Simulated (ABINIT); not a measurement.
# NaI (Fm-3m): a self-consistent loop beyond G0W0, cycle by cycle, part 2 of 4

How far does self-consistency move the gap of NaI (Fm-3m)?

ABINIT 10.8.3; PBE and many-body steps on it, plane waves. Known limits of the many-body steps: not at the basis limit; no spin-orbit coupling.

So far. Step 4 (G0W0): The gap on the mesh goes from 3.64 eV to 5.35 eV, a correction of +1.71 eV. Step 5 (QSGW, cycle 1): Against G0W0 in ABINIT (4×4×4 mesh, 46 bands, screening to 87.1 eV, Godby-Needs plasmon pole), the gap moves by +0.335 eV.

### Step 6. Screening, 4×4×4 mesh, 46 bands, screening to 87.1 eV

This step: RPA screening on PBE, plane waves, norm-conserving pseudopotentials.

Input file run.abi:

```
acell 3*1.0 Angstrom
rprim 
  0.000000000000 3.236400000000 3.236400000000
  3.236400000000 -0.000000000000 3.236400000000
  3.236400000000 3.236400000000 -0.000000000000
ntypat 2
znucl 11 53
natom 2
typat 1 2
xred 
  0.000000000000 0.000000000000 0.000000000000
  0.500000000000 0.500000000000 0.500000000000
pp_dirpath "pseudos"
pseudos "Na.upf, I.upf"
ecut 38
ngkpt 4 4 4
nshiftk 1
shiftk 0 0 0
kptopt 1
chksymbreak 0
istwfk *1
occopt 1
irdwfk 1
optdriver 3
nband 46
ecuteps 3.2
inclvkb 2
awtr 1
symchi 1
gwcalctyp 28
mbpt_sciss 2.252 eV
nqptdm 1
qptdm 
  0 0 0
indata_prefix "in"
outdata_prefix "out"
tmpdata_prefix "tmp"
```

Run with:

```bash
$ OMP_NUM_THREADS=1 mpirun -n 8 abinit run.abi > log
```

Log:

```text
.Version 10.8.3 of ABINIT. v10.8.2 released Aug 2026.

 Symmetries : space group Fm -3 m (#225); Bravais cF (face-center cubic)
[... echo of the input left out ...]
== DATASET  1 ==================================================================
-   mpi_nproc: 8, omp_nthreads: 1 (-1 if OMP is not activated)

--- !DatasetInfo
iteration_state: {dtset: 1, }
dimensions: {natom: 2, nkpt: 8, mband: 46, nsppol: 1, nspinor: 1, nspden: 1, mpw: 5124, }
cutoff_energies: {ecut:  38.0, pawecutdg:  -1.0, }
electrons: {nelect:   1.60000000E+01, charge:   0.00000000E+00, occopt:   1.00000000E+00, tsmear:   1.00000000E-02, }

 SCREENING: Calculation of the susceptibility and dielectric matrices

 Based on a program developped by R.W. Godby, V. Olevano, G. Onida, and L. Reining.
 Incorporated in ABINIT by V. Olevano, G.-M. Rignanese, and M. Torrent.
.Using double precision arithmetic ; gwpc =  8

[... cell and pseudopotentials left out ...]
--------------------------------------------------------------------------------

 ==== K-mesh for the wavefunctions ====
 Number of points in the irreducible wedge :     8
[... list of points left out ...]
 Together with 48 symmetry operations and time-reversal symmetry
 yields    64 points in the full Brillouin Zone.

 ==== Q-mesh for the screening function ====
 Number of points in the irreducible wedge :     8
[... list of points left out ...]
 Together with 48 symmetry operations and time-reversal symmetry
 yields    64 points in the full Brillouin Zone.

 setmesh: FFT mesh size selected  =    32x   32x   32
          total number of points  =        32768

 vcoul_init : cutoff-mode = AUXILIARY_FUNCTION
 q-points for optical limit:   1
     1)      0.000010    0.000020    0.000030

 Dielectric matrix will be calculated only for some
 selected q points provided by the user through the input variables
 nqptdm and qptdm

- screening: taking advantage of time-reversal symmetry
- Maximum band index for partially occupied states nbvw = 8
- Remaining bands to be divided among processors   nbcw = 38
- Number of bands treated by each node ~4

 rdqps: reading QP wavefunctions of the previous step
        looking for file in_QPS
 file not found, 1st iteration initialized with KS eigenelements

 screening : performing a first self-consistency
 update of the energies in W by a scissor operator
 applying a scissor operator of [eV] :   2.252

 Number of electrons calculated from density =   16.0000; Expected =   16.0000
 average of density, n =  0.034971
 r_s =    1.8970
 omega_plasma =   18.0389 [eV]

 calculating chi0 at frequencies [eV] :
  1    0.000000E+00    0.000000E+00
  2    0.000000E+00    1.803886E+01

--------------------------------------------------------------------------------
  q-point number  1        q = ( 0.000000, 0.000000, 0.000000) [r.l.u.]
--------------------------------------------------------------------------------
[... chi0 elements left out ...]
 For q-point:  0.000010 0.000020 0.000030
  dielectric constant =   2.7224
  dielectric constant without local fields =   3.1981

  Average fulfillment of the sum rule on Im[epsilon] for q-point    1 :     52.04  [%]
[... wings left out ...]
== END DATASET(S) ==============================================================
================================================================================

 -outvars: echo values of variables after computation  --------
           etotal      0.0000000000E+00
            nband          46
             nkpt           8
          spgroup         225
 [... the other variables as echoed above ...]

 Calculation completed.
```

Elapsed: 2.8 s, on 8 MPI ranks of Arm Neoverse V2, shared host; peak memory 0.17 GiB; 21 s of CPU time.

Numbers from this step:

| Property | Result |
| --- | --- |
| ε∞ with local fields, on this mesh, along the program's q direction | 2.722 |
| the same without local fields | 3.198 |
| plasma frequency | 18.04 eV |
| plane waves in the screening matrix | 137 |

This screening uses the functional's bands under a rigid shift, the mean opening of the cycle before.

### Step 7. Screening, 4×4×4 mesh, 46 bands, screening to 87.1 eV

This step: RPA screening on PBE from quasiparticle energies and orbitals, plane waves, norm-conserving pseudopotentials.

run.abi: that of step 6 with these lines changed.

```diff
@@ -29,7 +29,13 @@
 symchi 1
+irdqps 1
 gwcalctyp 28
-mbpt_sciss 2.252 eV
-nqptdm 1
+nqptdm 7
 qptdm 
-  0 0 0
+  0.2500000000 0.0000000000 0.0000000000
+  0.5000000000 0.0000000000 0.0000000000
+  0.2500000000 0.2500000000 0.0000000000
+  0.5000000000 0.2500000000 0.0000000000
+  -0.2500000000 0.2500000000 0.0000000000
+  0.5000000000 0.5000000000 0.0000000000
+  -0.2500000000 0.5000000000 0.2500000000
 indata_prefix "in"
```

Input file mrgscr.stdin:

```
2
merged
q0_SCR
out_SCR
1
```

Run with:

```bash
$ OMP_NUM_THREADS=1 mpirun -n 8 abinit run.abi > log; mrgscr < mrgscr.stdin
```

Log:

```text
.Version 10.8.3 of ABINIT. v10.8.2 released Aug 2026.

 Symmetries : space group Fm -3 m (#225); Bravais cF (face-center cubic)
[... echo of the input left out ...]
== DATASET  1 ==================================================================
-   mpi_nproc: 8, omp_nthreads: 1 (-1 if OMP is not activated)

--- !DatasetInfo
iteration_state: {dtset: 1, }
dimensions: {natom: 2, nkpt: 8, mband: 46, nsppol: 1, nspinor: 1, nspden: 1, mpw: 5124, }
cutoff_energies: {ecut:  38.0, pawecutdg:  -1.0, }
[...]
q-point number  1        q = ( 0.250000, 0.000000, 0.000000) [r.l.u.]
--------------------------------------------------------------------------------
[... chi0 elements left out ...]
  Average fulfillment of the sum rule on Im[epsilon] for q-point    2 :     77.59  [%]

--------------------------------------------------------------------------------
  q-point number  2        q = ( 0.500000, 0.000000, 0.000000) [r.l.u.]
--------------------------------------------------------------------------------
[... chi0 elements left out ...]
  Average fulfillment of the sum rule on Im[epsilon] for q-point    3 :     67.74  [%]

 [... 5 further q-points ...]
```

The job ended after 5.1 s (8 MPI ranks; peak memory 1.1 GiB; 40 s of CPU time).

Numbers from this step:

| Item | Value |
| --- | --- |
| plasma frequency | 18.04 eV |
| plane waves in the screening matrix | 137 |

This screening reads the quasiparticle levels of the cycle before.

### Step 8. QSGW, cycle 2

The corrected levels of the last cycle go back in.

This step: QSGW on PBE, plane waves, norm-conserving pseudopotentials.

run.abi: that of step 7 with these lines changed.

```diff
@@ -23,12 +23,10 @@
 irdwfk 1
-optdriver 3
+optdriver 4
 nband 46
-ecuteps 3.2
-inclvkb 2
-awtr 1
-symchi 1
-irdqps 1
 gwcalctyp 28
-nqptdm 7
-qptdm 
+ecutsigx 38
+symsigma 0
+nkptgw 8
+kptgw 
+  0.0000000000 0.0000000000 0.0000000000
   0.2500000000 0.0000000000 0.0000000000
@@ -40,2 +38,16 @@
   -0.2500000000 0.5000000000 0.2500000000
+bdgw 
+  1 45
+  1 45
+  1 45
+  1 45
+  1 45
+  1 45
+  1 45
+  1 45
+ecuteps 3.2
+irdscr 1
+ppmodel 1
+irdqps 1
+rhoqpmix 0.3
 indata_prefix "in"
```

Run with:

```bash
$ OMP_NUM_THREADS=1 mpirun -n 8 abinit run.abi > log
```

Log:

```text
.Version 10.8.3 of ABINIT. v10.8.2 released Aug 2026.

 Symmetries : space group Fm -3 m (#225); Bravais cF (face-center cubic)
[... echo of the input left out ...]
== DATASET  1 ==================================================================
-   mpi_nproc: 8, omp_nthreads: 1 (-1 if OMP is not activated)

--- !DatasetInfo
iteration_state: {dtset: 1, }
dimensions: {natom: 2, nkpt: 8, mband: 46, nsppol: 1, nspinor: 1, nspden: 1, mpw: 5124, }
cutoff_energies: {ecut:  38.0, pawecutdg:  -1.0, }
[...]
.  kptgw no:  3; Maximum DeltaE = (   2.596  -0.009) for band index: 25
[...]
.  kptgw no:  7; Maximum DeltaE = (  -2.228  -1.696) for band index: 44
.  kptgw no:  8; Maximum DeltaE = (   0.192  -2.242) for band index: 38

== END DATASET(S) ==============================================================
================================================================================

 -outvars: echo values of variables after computation  --------
           etotal      0.0000000000E+00
            nband          46
             nkpt           8
          spgroup         225
 [... the other variables as echoed above ...]

 Calculation completed.
```

The job ended after 1.9 min (8 MPI ranks; peak memory 7.7 GiB; 16 min of CPU time).

Numbers from this step:

```
quasiparticle gap on the mesh                         : 6.162 eV
gap of the density functional on the mesh             : 3.639 eV
k of the valence top                                  : 0, 0, 0
k of the conduction bottom                            : 0, 0, 0
least direct quasiparticle gap on the computed points : 6.162 eV
```

Against the cycle before, the gap moves by +0.479 eV.

### Step 9. Screening, 4×4×4 mesh, 46 bands, screening to 87.1 eV

This step: RPA screening on PBE, plane waves, norm-conserving pseudopotentials.

Input file run.abi:

```
acell 3*1.0 Angstrom
rprim 
  0.000000000000 3.236400000000 3.236400000000
  3.236400000000 -0.000000000000 3.236400000000
  3.236400000000 3.236400000000 -0.000000000000
ntypat 2
znucl 11 53
natom 2
typat 1 2
xred 
  0.000000000000 0.000000000000 0.000000000000
  0.500000000000 0.500000000000 0.500000000000
pp_dirpath "pseudos"
pseudos "Na.upf, I.upf"
ecut 38
ngkpt 4 4 4
nshiftk 1
shiftk 0 0 0
kptopt 1
chksymbreak 0
istwfk *1
occopt 1
irdwfk 1
optdriver 3
nband 46
ecuteps 3.2
inclvkb 2
awtr 1
symchi 1
gwcalctyp 28
mbpt_sciss 2.551 eV
nqptdm 1
qptdm 
  0 0 0
indata_prefix "in"
outdata_prefix "out"
tmpdata_prefix "tmp"
```

Log:

```text
.Version 10.8.3 of ABINIT. v10.8.2 released Aug 2026.

 Symmetries : space group Fm -3 m (#225); Bravais cF (face-center cubic)
[... echo of the input left out ...]
== DATASET  1 ==================================================================
-   mpi_nproc: 8, omp_nthreads: 1 (-1 if OMP is not activated)

--- !DatasetInfo
iteration_state: {dtset: 1, }
dimensions: {natom: 2, nkpt: 8, mband: 46, nsppol: 1, nspinor: 1, nspden: 1, mpw: 5124, }
cutoff_energies: {ecut:  38.0, pawecutdg:  -1.0, }
[...]
[... chi0 elements left out ...]
 For q-point:  0.000010 0.000020 0.000030
  dielectric constant =   2.6741
  dielectric constant without local fields =   3.1291

  Average fulfillment of the sum rule on Im[epsilon] for q-point    1 :     52.67  [%]
[... wings left out ...]
== END DATASET(S) ==============================================================
================================================================================

 -outvars: echo values of variables after computation  --------
           etotal      0.0000000000E+00
            nband          46
             nkpt           8
          spgroup         225
 [... the other variables as echoed above ...]

 Calculation completed.
```

It took 2.6 s on 8 MPI ranks; peak memory 0.17 GiB.

Numbers from this step:

| Property | Result |
| --- | --- |
| ε∞ with local fields, on this mesh, along the program's q direction | 2.674 |
| the same without local fields | 3.129 |
| plasma frequency | 18.04 eV |
| plane waves in the screening matrix | 137 |

This screening uses the functional's bands under a rigid shift, the mean opening of the cycle before.

### Step 10. Screening, 4×4×4 mesh, 46 bands, screening to 87.1 eV

This step: RPA screening on PBE from quasiparticle energies and orbitals, plane waves, norm-conserving pseudopotentials.

run.abi: that of step 9 with these lines changed.

```diff
@@ -29,7 +29,13 @@
 symchi 1
+irdqps 1
 gwcalctyp 28
-mbpt_sciss 2.551 eV
-nqptdm 1
+nqptdm 7
 qptdm 
-  0 0 0
+  0.2500000000 0.0000000000 0.0000000000
+  0.5000000000 0.0000000000 0.0000000000
+  0.2500000000 0.2500000000 0.0000000000
+  0.5000000000 0.2500000000 0.0000000000
+  -0.2500000000 0.2500000000 0.0000000000
+  0.5000000000 0.5000000000 0.0000000000
+  -0.2500000000 0.5000000000 0.2500000000
 indata_prefix "in"
```

mrgscr.stdin is that of step 7.

Run with:

```bash
$ OMP_NUM_THREADS=1 mpirun -n 8 abinit run.abi > log; mrgscr < mrgscr.stdin
```

Log:

```text
.Version 10.8.3 of ABINIT. v10.8.2 released Aug 2026.

 Symmetries : space group Fm -3 m (#225); Bravais cF (face-center cubic)
[... echo of the input left out ...]
== DATASET  1 ==================================================================
-   mpi_nproc: 8, omp_nthreads: 1 (-1 if OMP is not activated)

--- !DatasetInfo
iteration_state: {dtset: 1, }
dimensions: {natom: 2, nkpt: 8, mband: 46, nsppol: 1, nspinor: 1, nspden: 1, mpw: 5124, }
cutoff_energies: {ecut:  38.0, pawecutdg:  -1.0, }
[...]
q-point number  1        q = ( 0.250000, 0.000000, 0.000000) [r.l.u.]
--------------------------------------------------------------------------------
[... chi0 elements left out ...]
  Average fulfillment of the sum rule on Im[epsilon] for q-point    2 :     79.54  [%]

--------------------------------------------------------------------------------
  q-point number  2        q = ( 0.500000, 0.000000, 0.000000) [r.l.u.]
--------------------------------------------------------------------------------
[... chi0 elements left out ...]
  Average fulfillment of the sum rule on Im[epsilon] for q-point    3 :     69.49  [%]

 [... 5 further q-points ...]
```

Wall time 4.8 s (8 MPI ranks); peak memory 1.1 GiB; 37 s of CPU time.

Numbers from this step:

```yaml
plasma_frequency: 18.04 eV
plane_waves_in_the_screening_matrix: 137
```

This screening reads the quasiparticle levels of the cycle before.

### Step 11. QSGW, cycle 3

This step: QSGW on PBE, plane waves, norm-conserving pseudopotentials.

run.abi: that of step 10 with these lines changed.

```diff
@@ -23,12 +23,10 @@
 irdwfk 1
-optdriver 3
+optdriver 4
 nband 46
-ecuteps 3.2
-inclvkb 2
-awtr 1
-symchi 1
-irdqps 1
 gwcalctyp 28
-nqptdm 7
-qptdm 
+ecutsigx 38
+symsigma 0
+nkptgw 8
+kptgw 
+  0.0000000000 0.0000000000 0.0000000000
   0.2500000000 0.0000000000 0.0000000000
@@ -40,2 +38,16 @@
   -0.2500000000 0.5000000000 0.2500000000
+bdgw 
+  1 45
+  1 45
+  1 45
+  1 45
+  1 45
+  1 45
+  1 45
+  1 45
+ecuteps 3.2
+irdscr 1
+ppmodel 1
+irdqps 1
+rhoqpmix 0.3
 indata_prefix "in"
```

Run with:

```bash
$ OMP_NUM_THREADS=1 mpirun -n 8 abinit run.abi > log
```

Log:

```text
.Version 10.8.3 of ABINIT. v10.8.2 released Aug 2026.

 Symmetries : space group Fm -3 m (#225); Bravais cF (face-center cubic)
[... echo of the input left out ...]
== DATASET  1 ==================================================================
-   mpi_nproc: 8, omp_nthreads: 1 (-1 if OMP is not activated)

--- !DatasetInfo
iteration_state: {dtset: 1, }
dimensions: {natom: 2, nkpt: 8, mband: 46, nsppol: 1, nspinor: 1, nspden: 1, mpw: 5124, }
cutoff_energies: {ecut:  38.0, pawecutdg:  -1.0, }
[...]
.  kptgw no:  3; Maximum DeltaE = (  -1.955  -3.023) for band index: 39
[...]
.  kptgw no:  7; Maximum DeltaE = (   1.987  -0.010) for band index: 31
.  kptgw no:  8; Maximum DeltaE = (  -1.269  -3.311) for band index: 44

== END DATASET(S) ==============================================================
================================================================================

 -outvars: echo values of variables after computation  --------
           etotal      0.0000000000E+00
            nband          46
             nkpt           8
          spgroup         225
 [... the other variables as echoed above ...]

 Calculation completed.
```

Elapsed: 1.9 min, on 8 MPI ranks; peak memory 7.7 GiB; 15 min of CPU time.

Numbers from this step:

| Item | Value |
| --- | --- |
| quasiparticle gap on the mesh | 6.252 eV |
| gap of the density functional on the mesh | 3.639 eV |
| k of the valence top | 0, 0, 0 |
| k of the conduction bottom | 0, 0, 0 |
| least direct quasiparticle gap on the computed points | 6.252 eV |

Against the cycle before, the gap moves by +0.090 eV.

### Step 12. Screening, 4×4×4 mesh, 46 bands, screening to 87.1 eV

This step: RPA screening on PBE, plane waves, norm-conserving pseudopotentials.

Input file run.abi:

```
acell 3*1.0 Angstrom
rprim 
  0.000000000000 3.236400000000 3.236400000000
  3.236400000000 -0.000000000000 3.236400000000
  3.236400000000 3.236400000000 -0.000000000000
ntypat 2
znucl 11 53
natom 2
typat 1 2
xred 
  0.000000000000 0.000000000000 0.000000000000
  0.500000000000 0.500000000000 0.500000000000
pp_dirpath "pseudos"
pseudos "Na.upf, I.upf"
ecut 38
ngkpt 4 4 4
nshiftk 1
shiftk 0 0 0
kptopt 1
chksymbreak 0
istwfk *1
occopt 1
irdwfk 1
optdriver 3
nband 46
ecuteps 3.2
inclvkb 2
awtr 1
symchi 1
gwcalctyp 28
mbpt_sciss 2.793 eV
nqptdm 1
qptdm 
  0 0 0
indata_prefix "in"
outdata_prefix "out"
tmpdata_prefix "tmp"
```

Log:

```text
.Version 10.8.3 of ABINIT. v10.8.2 released Aug 2026.

 Symmetries : space group Fm -3 m (#225); Bravais cF (face-center cubic)
[... echo of the input left out ...]
== DATASET  1 ==================================================================
-   mpi_nproc: 8, omp_nthreads: 1 (-1 if OMP is not activated)

--- !DatasetInfo
iteration_state: {dtset: 1, }
dimensions: {natom: 2, nkpt: 8, mband: 46, nsppol: 1, nspinor: 1, nspden: 1, mpw: 5124, }
cutoff_energies: {ecut:  38.0, pawecutdg:  -1.0, }
[...]
[... chi0 elements left out ...]
 For q-point:  0.000010 0.000020 0.000030
  dielectric constant =   2.6372
  dielectric constant without local fields =   3.0766

  Average fulfillment of the sum rule on Im[epsilon] for q-point    1 :     53.19  [%]
[... wings left out ...]
== END DATASET(S) ==============================================================
================================================================================

 -outvars: echo values of variables after computation  --------
           etotal      0.0000000000E+00
            nband          46
             nkpt           8
          spgroup         225
 [... the other variables as echoed above ...]

 Calculation completed.
```

Wall time 2.6 s (8 MPI ranks); peak memory 0.17 GiB.

This step gave:

| Quantity | Value |
| --- | --- |
| ε∞ with local fields, on this mesh, along the program's q direction | 2.637 |
| the same without local fields | 3.077 |
| plasma frequency | 18.04 eV |
| plane waves in the screening matrix | 137 |

This screening uses the functional's bands under a rigid shift, the mean opening of the cycle before.

### Step 13. Screening, 4×4×4 mesh, 46 bands, screening to 87.1 eV

This step: RPA screening on PBE from quasiparticle energies and orbitals, plane waves, norm-conserving pseudopotentials.

run.abi: that of step 12 with these lines changed.

```diff
@@ -29,7 +29,13 @@
 symchi 1
+irdqps 1
 gwcalctyp 28
-mbpt_sciss 2.793 eV
-nqptdm 1
+nqptdm 7
 qptdm 
-  0 0 0
+  0.2500000000 0.0000000000 0.0000000000
+  0.5000000000 0.0000000000 0.0000000000
+  0.2500000000 0.2500000000 0.0000000000
+  0.5000000000 0.2500000000 0.0000000000
+  -0.2500000000 0.2500000000 0.0000000000
+  0.5000000000 0.5000000000 0.0000000000
+  -0.2500000000 0.5000000000 0.2500000000
 indata_prefix "in"
```

mrgscr.stdin is that of step 10.

Run with:

```bash
$ OMP_NUM_THREADS=1 mpirun -n 8 abinit run.abi > log; mrgscr < mrgscr.stdin
```

Log:

```text
.Version 10.8.3 of ABINIT. v10.8.2 released Aug 2026.

 Symmetries : space group Fm -3 m (#225); Bravais cF (face-center cubic)
[... echo of the input left out ...]
== DATASET  1 ==================================================================
-   mpi_nproc: 8, omp_nthreads: 1 (-1 if OMP is not activated)

--- !DatasetInfo
iteration_state: {dtset: 1, }
dimensions: {natom: 2, nkpt: 8, mband: 46, nsppol: 1, nspinor: 1, nspden: 1, mpw: 5124, }
cutoff_energies: {ecut:  38.0, pawecutdg:  -1.0, }
[...]
q-point number  1        q = ( 0.250000, 0.000000, 0.000000) [r.l.u.]
--------------------------------------------------------------------------------
[... chi0 elements left out ...]
  Average fulfillment of the sum rule on Im[epsilon] for q-point    2 :     79.40  [%]

--------------------------------------------------------------------------------
  q-point number  2        q = ( 0.500000, 0.000000, 0.000000) [r.l.u.]
--------------------------------------------------------------------------------
[... chi0 elements left out ...]
  Average fulfillment of the sum rule on Im[epsilon] for q-point    3 :     69.51  [%]

 [... 5 further q-points ...]
```

Elapsed: 4.6 s, on 8 MPI ranks; peak memory 1.1 GiB; 36 s of CPU time.

Numbers from this step:

```
plasma frequency                    : 18.04 eV
plane waves in the screening matrix : 137
```

This screening reads the quasiparticle levels of the cycle before.

(Continued in part 3 of 4.)

[Paths, hosts, dates, memory and timing lines, banners, echoed tables and standing remarks are left out of the program output.]

[Logs are printed without paths, hosts, clocks, repeated set-up lines and the standing remarks that a program may print on its own settings, such as how far it seeks lower states.]

[Runs of the session that timed out or met a known fault of the program may be left out.]

[Hosts, paths, dates, database ids (printed as entryN), source tags and the programs' standing remarks are cut or masked in the printed files.]

[G0W0 gaps are taken among the corrected bands and points alone; a level outside them can change the order at an edge.]

[Where the unnamed code stands beside ABINIT at settings called matched, ABINIT's density can come from a denser mesh and the files from another edition; pairs whose starting gaps differed by over 0.03 eV were left out, so agreement reads better than it is.]
